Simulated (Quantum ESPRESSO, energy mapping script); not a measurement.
## NaFeO2: J from the energies of magnetic orders

Wanted: the magnetic order of NaFeO2, its couplings and an estimate of its ordering temperature, by PBE+U (4 eV), QE, GBRV.

Program: Quantum ESPRESSO 7.5. Level of theory: PBE with U = 4 eV on Fe d, ortho-atomic projectors; plane waves, U on orthogonalised atomic orbitals unless named otherwise, collinear spin, no spin–orbit coupling. Results are calculated unless marked as measured.

This is a report of a sequence of runs, with most program output left out.

The database entry behind the starting cell differs from later determinations by our own check (an axis about 1.0 % short against later determinations), so it need not match the best structure at ambient conditions.

**1. The structure**

Symmetry: R-3m, No. 166, trigonal system. Conventional cell: a = 3.019 Å, b = 3.019 Å, c = 15.934 Å, α = 90.00°, β = 90.00°, γ = 120.00°. Na has 6 O at 2.49 Å nearest. Nearest to Fe lie 6 O at 1.95 Å. O has 3 Fe at 1.95 Å and 3 Na at 2.49 Å nearest. Farther neighbours and most contacts between anions are not listed.

A Hubbard U penalises fractional filling of the shell. It raises the cost of virtual hops to the neighbours, so couplings that rest on such hops usually weaken. These runs use Quantum ESPRESSO.

**2. Which atoms carry moments**

One run in the crystal's own cell, under PBE with U = 3.38 eV on Fe d, ortho-atomic projectors, Quantum ESPRESSO with GBRV potentials, shows which elements keep a moment. Transition or f elements with 0.3 μB or more enter the spin model; moments induced on other atoms do not.

File pw.in:

```
&control
  calculation = 'scf'
  prefix = 'pw'
  outdir = './tmp/'
  pseudo_dir = './pseudo/'
  verbosity = 'low'
/
&system
  ibrav = 0
  nat = 4
  ntyp = 3
  ecutwfc = 45
  ecutrho = 360
  nbnd = 30
  occupations = 'smearing'
  smearing = 'fd'
  degauss = 0.00367493
  nspin = 2
  starting_magnetization(1) = 0.2500
/
&electrons
  conv_thr = 1.0e-08
  electron_maxstep = 120
  mixing_beta = 0.3
  mixing_mode = 'plain'
/
ATOMIC_SPECIES
  Fe 55.8450 Fe.upf
  Na 22.9898 Na.upf
  O 15.9990 O.upf
CELL_PARAMETERS angstrom
  1.50936887 0.87143452 5.31135646
  -1.50936887 0.87143452 5.31135646
  0.00000000 -1.74286905 5.31135646
ATOMIC_POSITIONS crystal
  Fe 0.50000000 0.50000000 0.50000000
  Na 0.00000000 0.00000000 0.00000000
  O 0.77800000 0.77800000 0.77800000
  O 0.22200000 0.22200000 0.22200000
K_POINTS automatic
  8 8 8 0 0 0
HUBBARD {ortho-atomic}
U Fe-3d 3.38
```

Started as:

```
$ OMP_NUM_THREADS=1 mpirun -n 8 pw.x -nk 8 -in pw.in > pw.out
```

The job ended after 23 s (8 MPI ranks of Intel Xeon 6975P-C (Granite Rapids), shared host; peak memory 0.93 GiB; 3 min of CPU time).

Spin moment in the sphere by atom:

```csv
atom,spin moment in the sphere (μB)
Na1,0.01
Fe2,3.90
O3,0.31
O4,0.31
```

The run ends ferromagnetic; Fe carries the moments.

**3. Run 1 (parallel; cell A, 8 atoms)**

Each cell gets its own parallel run on the same mesh, so that most of the mesh error cancels in the differences.

The potential files are GBRV's for PBE; pw.x takes the functional from them. The tables below number the atoms in the order of the source structure, while pw.in lists the atoms with a U first.

File pw.in:

```
&control
  calculation = 'scf'
  prefix = 'pw'
  outdir = './tmp/'
  pseudo_dir = './pseudo/'
  verbosity = 'low'
/
&system
  ibrav = 0
  nat = 8
  ntyp = 3
  ecutwfc = 45
  ecutrho = 360
  nbnd = 55
  occupations = 'smearing'
  smearing = 'fd'
  degauss = 0.00367493
  nspin = 2
  starting_magnetization(1) = 0.2500
/
&electrons
  conv_thr = 2.0e-08
  electron_maxstep = 120
  mixing_beta = 0.3
  mixing_mode = 'plain'
/
ATOMIC_SPECIES
  Fe 55.8450 Fe.upf
  Na 22.9898 Na.upf
  O 15.9990 O.upf
CELL_PARAMETERS angstrom
  -1.50936887 2.61430357 0.00000000
  -4.52810662 -2.61430357 0.00000000
  1.50936887 0.87143452 5.31135646
ATOMIC_POSITIONS crystal
  Fe 0.50000000 0.00000000 0.50000000
  Fe 0.00000000 0.50000000 0.50000000
  Na 0.50000000 0.50000000 0.00000000
  Na 0.00000000 0.00000000 0.00000000
  O 0.50000000 0.27800000 0.33400000
  O 0.00000000 0.77800000 0.33400000
  O 0.50000000 0.72200000 0.66600000
  O 0.00000000 0.22200000 0.66600000
K_POINTS automatic
  7 4 4 0 0 0
HUBBARD {ortho-atomic}
U Fe-3d 4
```

The job ended after 22 s (8 MPI ranks; peak memory 1.2 GiB).

Spin moment in the sphere by atom:

```csv
atom,spin moment in the sphere (μB)
Na1,0.01
Na2,0.01
Fe3,3.92
Fe4,3.92
O5,0.30
O6,0.30
O7,0.30
O8,0.30
```

The run ends ferromagnetic.

**4. Compensated +− start in cell A (8 atoms)**

This order reverses 4 of the 6 neighbours at 3.02 Å and 4 of the 6 neighbours at 5.59 Å, counted for an average magnetic atom.

Changes to pw.in since step 3:

```diff
@@ -10,6 +10,6 @@
   nat = 8
-  ntyp = 3
+  ntyp = 4
   ecutwfc = 45
   ecutrho = 360
-  nbnd = 55
+  nbnd = 50
   occupations = 'smearing'
@@ -19,2 +19,3 @@
   starting_magnetization(1) = 0.2500
+  starting_magnetization(2) = -0.2500
 /
@@ -27,3 +28,4 @@
 ATOMIC_SPECIES
-  Fe 55.8450 Fe.upf
+  Fe1 55.8450 Fe.upf
+  Fe2 55.8450 Fe.upf
   Na 22.9898 Na.upf
@@ -35,4 +37,4 @@
 ATOMIC_POSITIONS crystal
-  Fe 0.50000000 0.00000000 0.50000000
-  Fe 0.00000000 0.50000000 0.50000000
+  Fe1 0.50000000 0.00000000 0.50000000
+  Fe2 0.00000000 0.50000000 0.50000000
   Na 0.50000000 0.50000000 0.00000000
@@ -46,2 +48,3 @@
 HUBBARD {ortho-atomic}
-U Fe-3d 4
+U Fe1-3d 4
+U Fe2-3d 4
```

The job ended after 22 s (8 MPI ranks; peak memory 1.2 GiB; 2.9 min of CPU time).

Spin moment in the sphere by atom:

```csv
atom,spin moment in the sphere (μB)
Na1,0.01
Na2,-0.01
Fe3,3.86
Fe4,-3.86
O5,-0.08
O6,0.08
O7,-0.08
O8,0.08
```

The run ends antiferromagnetic, 102.18 meV a magnetic atom below the parallel order of its cell.

**5. Order 3: parallel, cell B of 8 atoms**

The parallel order again, as the reference for this cell.

This run holds the same structure in another cell (α 108.2 → 99.0°, β 90.0 → 105.7°).

File pw.in:

```
&control
  calculation = 'scf'
  prefix = 'pw'
  outdir = './tmp/'
  pseudo_dir = './pseudo/'
  verbosity = 'low'
/
&system
  ibrav = 0
  nat = 8
  ntyp = 3
  ecutwfc = 45
  ecutrho = 360
  nbnd = 55
  occupations = 'smearing'
  smearing = 'fd'
  degauss = 0.00367493
  nspin = 2
  starting_magnetization(1) = 0.2500
/
&electrons
  conv_thr = 2.0e-08
  electron_maxstep = 120
  mixing_beta = 0.3
  mixing_mode = 'plain'
/
ATOMIC_SPECIES
  Fe 55.8450 Fe.upf
  Na 22.9898 Na.upf
  O 15.9990 O.upf
CELL_PARAMETERS angstrom
  -3.01873774 0.00000000 0.00000000
  0.00000000 5.22860715 0.00000000
  1.50936887 -0.87143452 -5.31135646
ATOMIC_POSITIONS crystal
  Fe 0.25000000 0.75000000 0.50000000
  Fe 0.75000000 0.25000000 0.50000000
  Na 0.00000000 0.00000000 0.00000000
  Na 0.50000000 0.50000000 0.00000000
  O 0.83300000 0.61100000 0.66600000
  O 0.33300000 0.11100000 0.66600000
  O 0.66700000 0.88900000 0.33400000
  O 0.16700000 0.38900000 0.33400000
K_POINTS automatic
  7 4 7 0 0 0
HUBBARD {ortho-atomic}
U Fe-3d 4
```

It took 29 s on 8 MPI ranks; peak memory 1.3 GiB; 3.8 min of CPU time.

The run ends ferromagnetic. For each magnetic atom its energy differs from the parallel run of the first cell by 0.01 meV, an error that one common reference would have brought in.

**6. Compensated +− start in cell B (8 atoms)**

This order reverses 4 of the 6 neighbours at 3.02 Å and 2 of the 6 neighbours at 5.59 Å, counted for an average magnetic atom.

Changes to pw.in since step 5:

```diff
@@ -10,6 +10,6 @@
   nat = 8
-  ntyp = 3
+  ntyp = 4
   ecutwfc = 45
   ecutrho = 360
-  nbnd = 55
+  nbnd = 50
   occupations = 'smearing'
@@ -19,2 +19,3 @@
   starting_magnetization(1) = 0.2500
+  starting_magnetization(2) = -0.2500
 /
@@ -27,3 +28,4 @@
 ATOMIC_SPECIES
-  Fe 55.8450 Fe.upf
+  Fe1 55.8450 Fe.upf
+  Fe2 55.8450 Fe.upf
   Na 22.9898 Na.upf
@@ -35,4 +37,4 @@
 ATOMIC_POSITIONS crystal
-  Fe 0.25000000 0.75000000 0.50000000
-  Fe 0.75000000 0.25000000 0.50000000
+  Fe1 0.25000000 0.75000000 0.50000000
+  Fe2 0.75000000 0.25000000 0.50000000
   Na 0.00000000 0.00000000 0.00000000
@@ -46,2 +48,3 @@
 HUBBARD {ortho-atomic}
-U Fe-3d 4
+U Fe1-3d 4
+U Fe2-3d 4
```

It took 33 s on 8 MPI ranks; peak memory 1.4 GiB.

The run ends antiferromagnetic, 102.95 meV a magnetic atom below the parallel order of its cell.

**7. Parallel start in cell C (8 atoms)**

This run holds the same structure in another cell (b 5.229 → 3.019 Å, c 5.590 → 10.765 Å, α 99.0 → 81.9°, β 105.7 → 81.9°, γ 90.0 → 60.0°).

File pw.in:

```
&control
  calculation = 'scf'
  prefix = 'pw'
  outdir = './tmp/'
  pseudo_dir = './pseudo/'
  verbosity = 'low'
/
&system
  ibrav = 0
  nat = 8
  ntyp = 3
  ecutwfc = 45
  ecutrho = 360
  nbnd = 55
  occupations = 'smearing'
  smearing = 'fd'
  degauss = 0.00367493
  nspin = 2
  starting_magnetization(1) = 0.2500
/
&electrons
  conv_thr = 2.0e-08
  electron_maxstep = 120
  mixing_beta = 0.3
  mixing_mode = 'plain'
/
ATOMIC_SPECIES
  Fe 55.8450 Fe.upf
  Na 22.9898 Na.upf
  O 15.9990 O.upf
CELL_PARAMETERS angstrom
  1.50936887 -2.61430357 0.00000000
  3.01873774 0.00000000 0.00000000
  1.50936887 -0.87143452 10.62271293
ATOMIC_POSITIONS crystal
  Fe 0.75000000 0.75000000 0.75000000
  Fe 0.25000000 0.25000000 0.25000000
  Na 0.00000000 0.00000000 0.00000000
  Na 0.50000000 0.50000000 0.50000000
  O 0.61100000 0.61100000 0.16700000
  O 0.11100000 0.11100000 0.66700000
  O 0.88900000 0.88900000 0.33300000
  O 0.38900000 0.38900000 0.83300000
K_POINTS automatic
  8 8 8 0 0 0
HUBBARD {ortho-atomic}
U Fe-3d 4
```

The job ended after 32 s (8 MPI ranks; peak memory 1.4 GiB).

The run ends ferromagnetic. For each magnetic atom its energy differs from the parallel run of the first cell by -0.04 meV, an error that one common reference would have brought in.

**8. Run 6 (compensated +−; cell C, 8 atoms)**

This order reverses 0 of the 6 neighbours at 3.02 Å and 6 of the 6 neighbours at 5.59 Å, counted for an average magnetic atom.

Changes to pw.in since step 7:

```diff
@@ -10,6 +10,6 @@
   nat = 8
-  ntyp = 3
+  ntyp = 4
   ecutwfc = 45
   ecutrho = 360
-  nbnd = 55
+  nbnd = 50
   occupations = 'smearing'
@@ -19,2 +19,3 @@
   starting_magnetization(1) = 0.2500
+  starting_magnetization(2) = -0.2500
 /
@@ -27,3 +28,4 @@
 ATOMIC_SPECIES
-  Fe 55.8450 Fe.upf
+  Fe1 55.8450 Fe.upf
+  Fe2 55.8450 Fe.upf
   Na 22.9898 Na.upf
@@ -35,4 +37,4 @@
 ATOMIC_POSITIONS crystal
-  Fe 0.75000000 0.75000000 0.75000000
-  Fe 0.25000000 0.25000000 0.25000000
+  Fe1 0.75000000 0.75000000 0.75000000
+  Fe2 0.25000000 0.25000000 0.25000000
   Na 0.00000000 0.00000000 0.00000000
@@ -46,2 +48,3 @@
 HUBBARD {ortho-atomic}
-U Fe-3d 4
+U Fe1-3d 4
+U Fe2-3d 4
```

It took 34 s on 8 MPI ranks; peak memory 1.4 GiB.

The run ends antiferromagnetic, 1.55 meV a magnetic atom below the parallel order of its cell.

**9. From energies to couplings**

Each energy difference is a sum of couplings weighted by the pairs that the order reverses. A few near shells are fitted to the differences by least squares. Energies are those extrapolated to zero occupation width, not the free energies F.

The orders that converged (zero: parallel moments in the same cell):

```csv
order,atoms,energy (meV a magnetic atom),moments (μB),moments kept as typed,"opposed neighbours at 3.02, 5.59 Å"
parallel in cell A,8,0.00,3.92,yes,"0, 0"
compensated +− in cell A,8,-102.18,3.86,yes,"4, 4"
parallel in cell B,8,0.00,3.92,yes,"0, 0"
compensated +− in cell B,8,-102.95,3.86,yes,"4, 2"
parallel in cell C,8,0.00,3.92,yes,"0, 0"
compensated +− in cell C,8,-1.55,3.92,yes,"0, 6"
```

Couplings from the energies, with E = −Σ J e·e over ordered pairs:

```csv
pair,distance (Å),neighbours,J (meV)
Fe–Fe,3.02,6,-12.7
Fe–Fe,5.59,6,-0.113
```

These orders cannot tell some unfitted shells from fitted ones: the value at 3.02 Å holds J(3.02) + J(5.23) + 2 J(7.99) and the value at 5.59 Å holds J(5.59) + 2 J(7.03); other unfitted shells add to the values wholly or in part. No temperature is drawn.

Adding the shell at 6.35 Å gives -13, -0.049 and -0.080 meV, an exact solve that tests nothing.

The script's first fit took in one more shell; these couplings were computed anew from the same energies.

Limits of this fit: it ranks the two lowest orders otherwise than their energies do.

**10. Results**

```
lowest order tried                                              : compensated +− in cell B
largest fitted value (a combination of shells), Fe–Fe at 3.02 Å : -12.7 meV
```

Of the orders tried, NaFeO2 prefers the order “compensated +− in cell B” under PBE+U (4 eV), QE, GBRV, with 4 of 6 neighbours at 3.02 Å and 2 of 6 neighbours at 5.59 Å opposed. Orders that were not tried, spirals among them, may lie lower. The largest fitted value is -13 meV, at 3.02 Å. It is a combination of shells that these orders cannot split, so neither its size nor its sign can be laid on that pair alone. The orders also reverse pairs at 5.23 and 6.35 Å, which are not fitted, so the fitted values hold their part too. No fitted order reverses the pairs at 6.04 Å, so their coupling is unknown and is set to zero in the model. With 3 differences for 2 couplings the fit misses by 0.61 meV at most, a small part of the spread. Taking in the shell at 6.35 Å as well gives -13, -0.049 and -0.080 meV. The shorter fit, which has an equation to spare, is the one used. In the fitted orders moments change by up to 1.5 % against the parallel run of the same cell, so their size stays put. With a near shell that the orders cannot separate, no temperature is given.

[Logs and program files are shortened in this print: banners, set-up blocks, solver, clock and traceback lines can be left out without a mark of their own.]

[Logs are printed without paths, hosts, clocks, repeated set-up lines and the standing remarks that a program may print on its own settings, such as how far it seeks lower states.]

[Hosts, paths, dates, database ids (printed as entryN), source tags and the programs' standing remarks are cut or masked in the printed files.]

[Where a cell is said to come from a database of computed structures, the database is the Materials Project.]
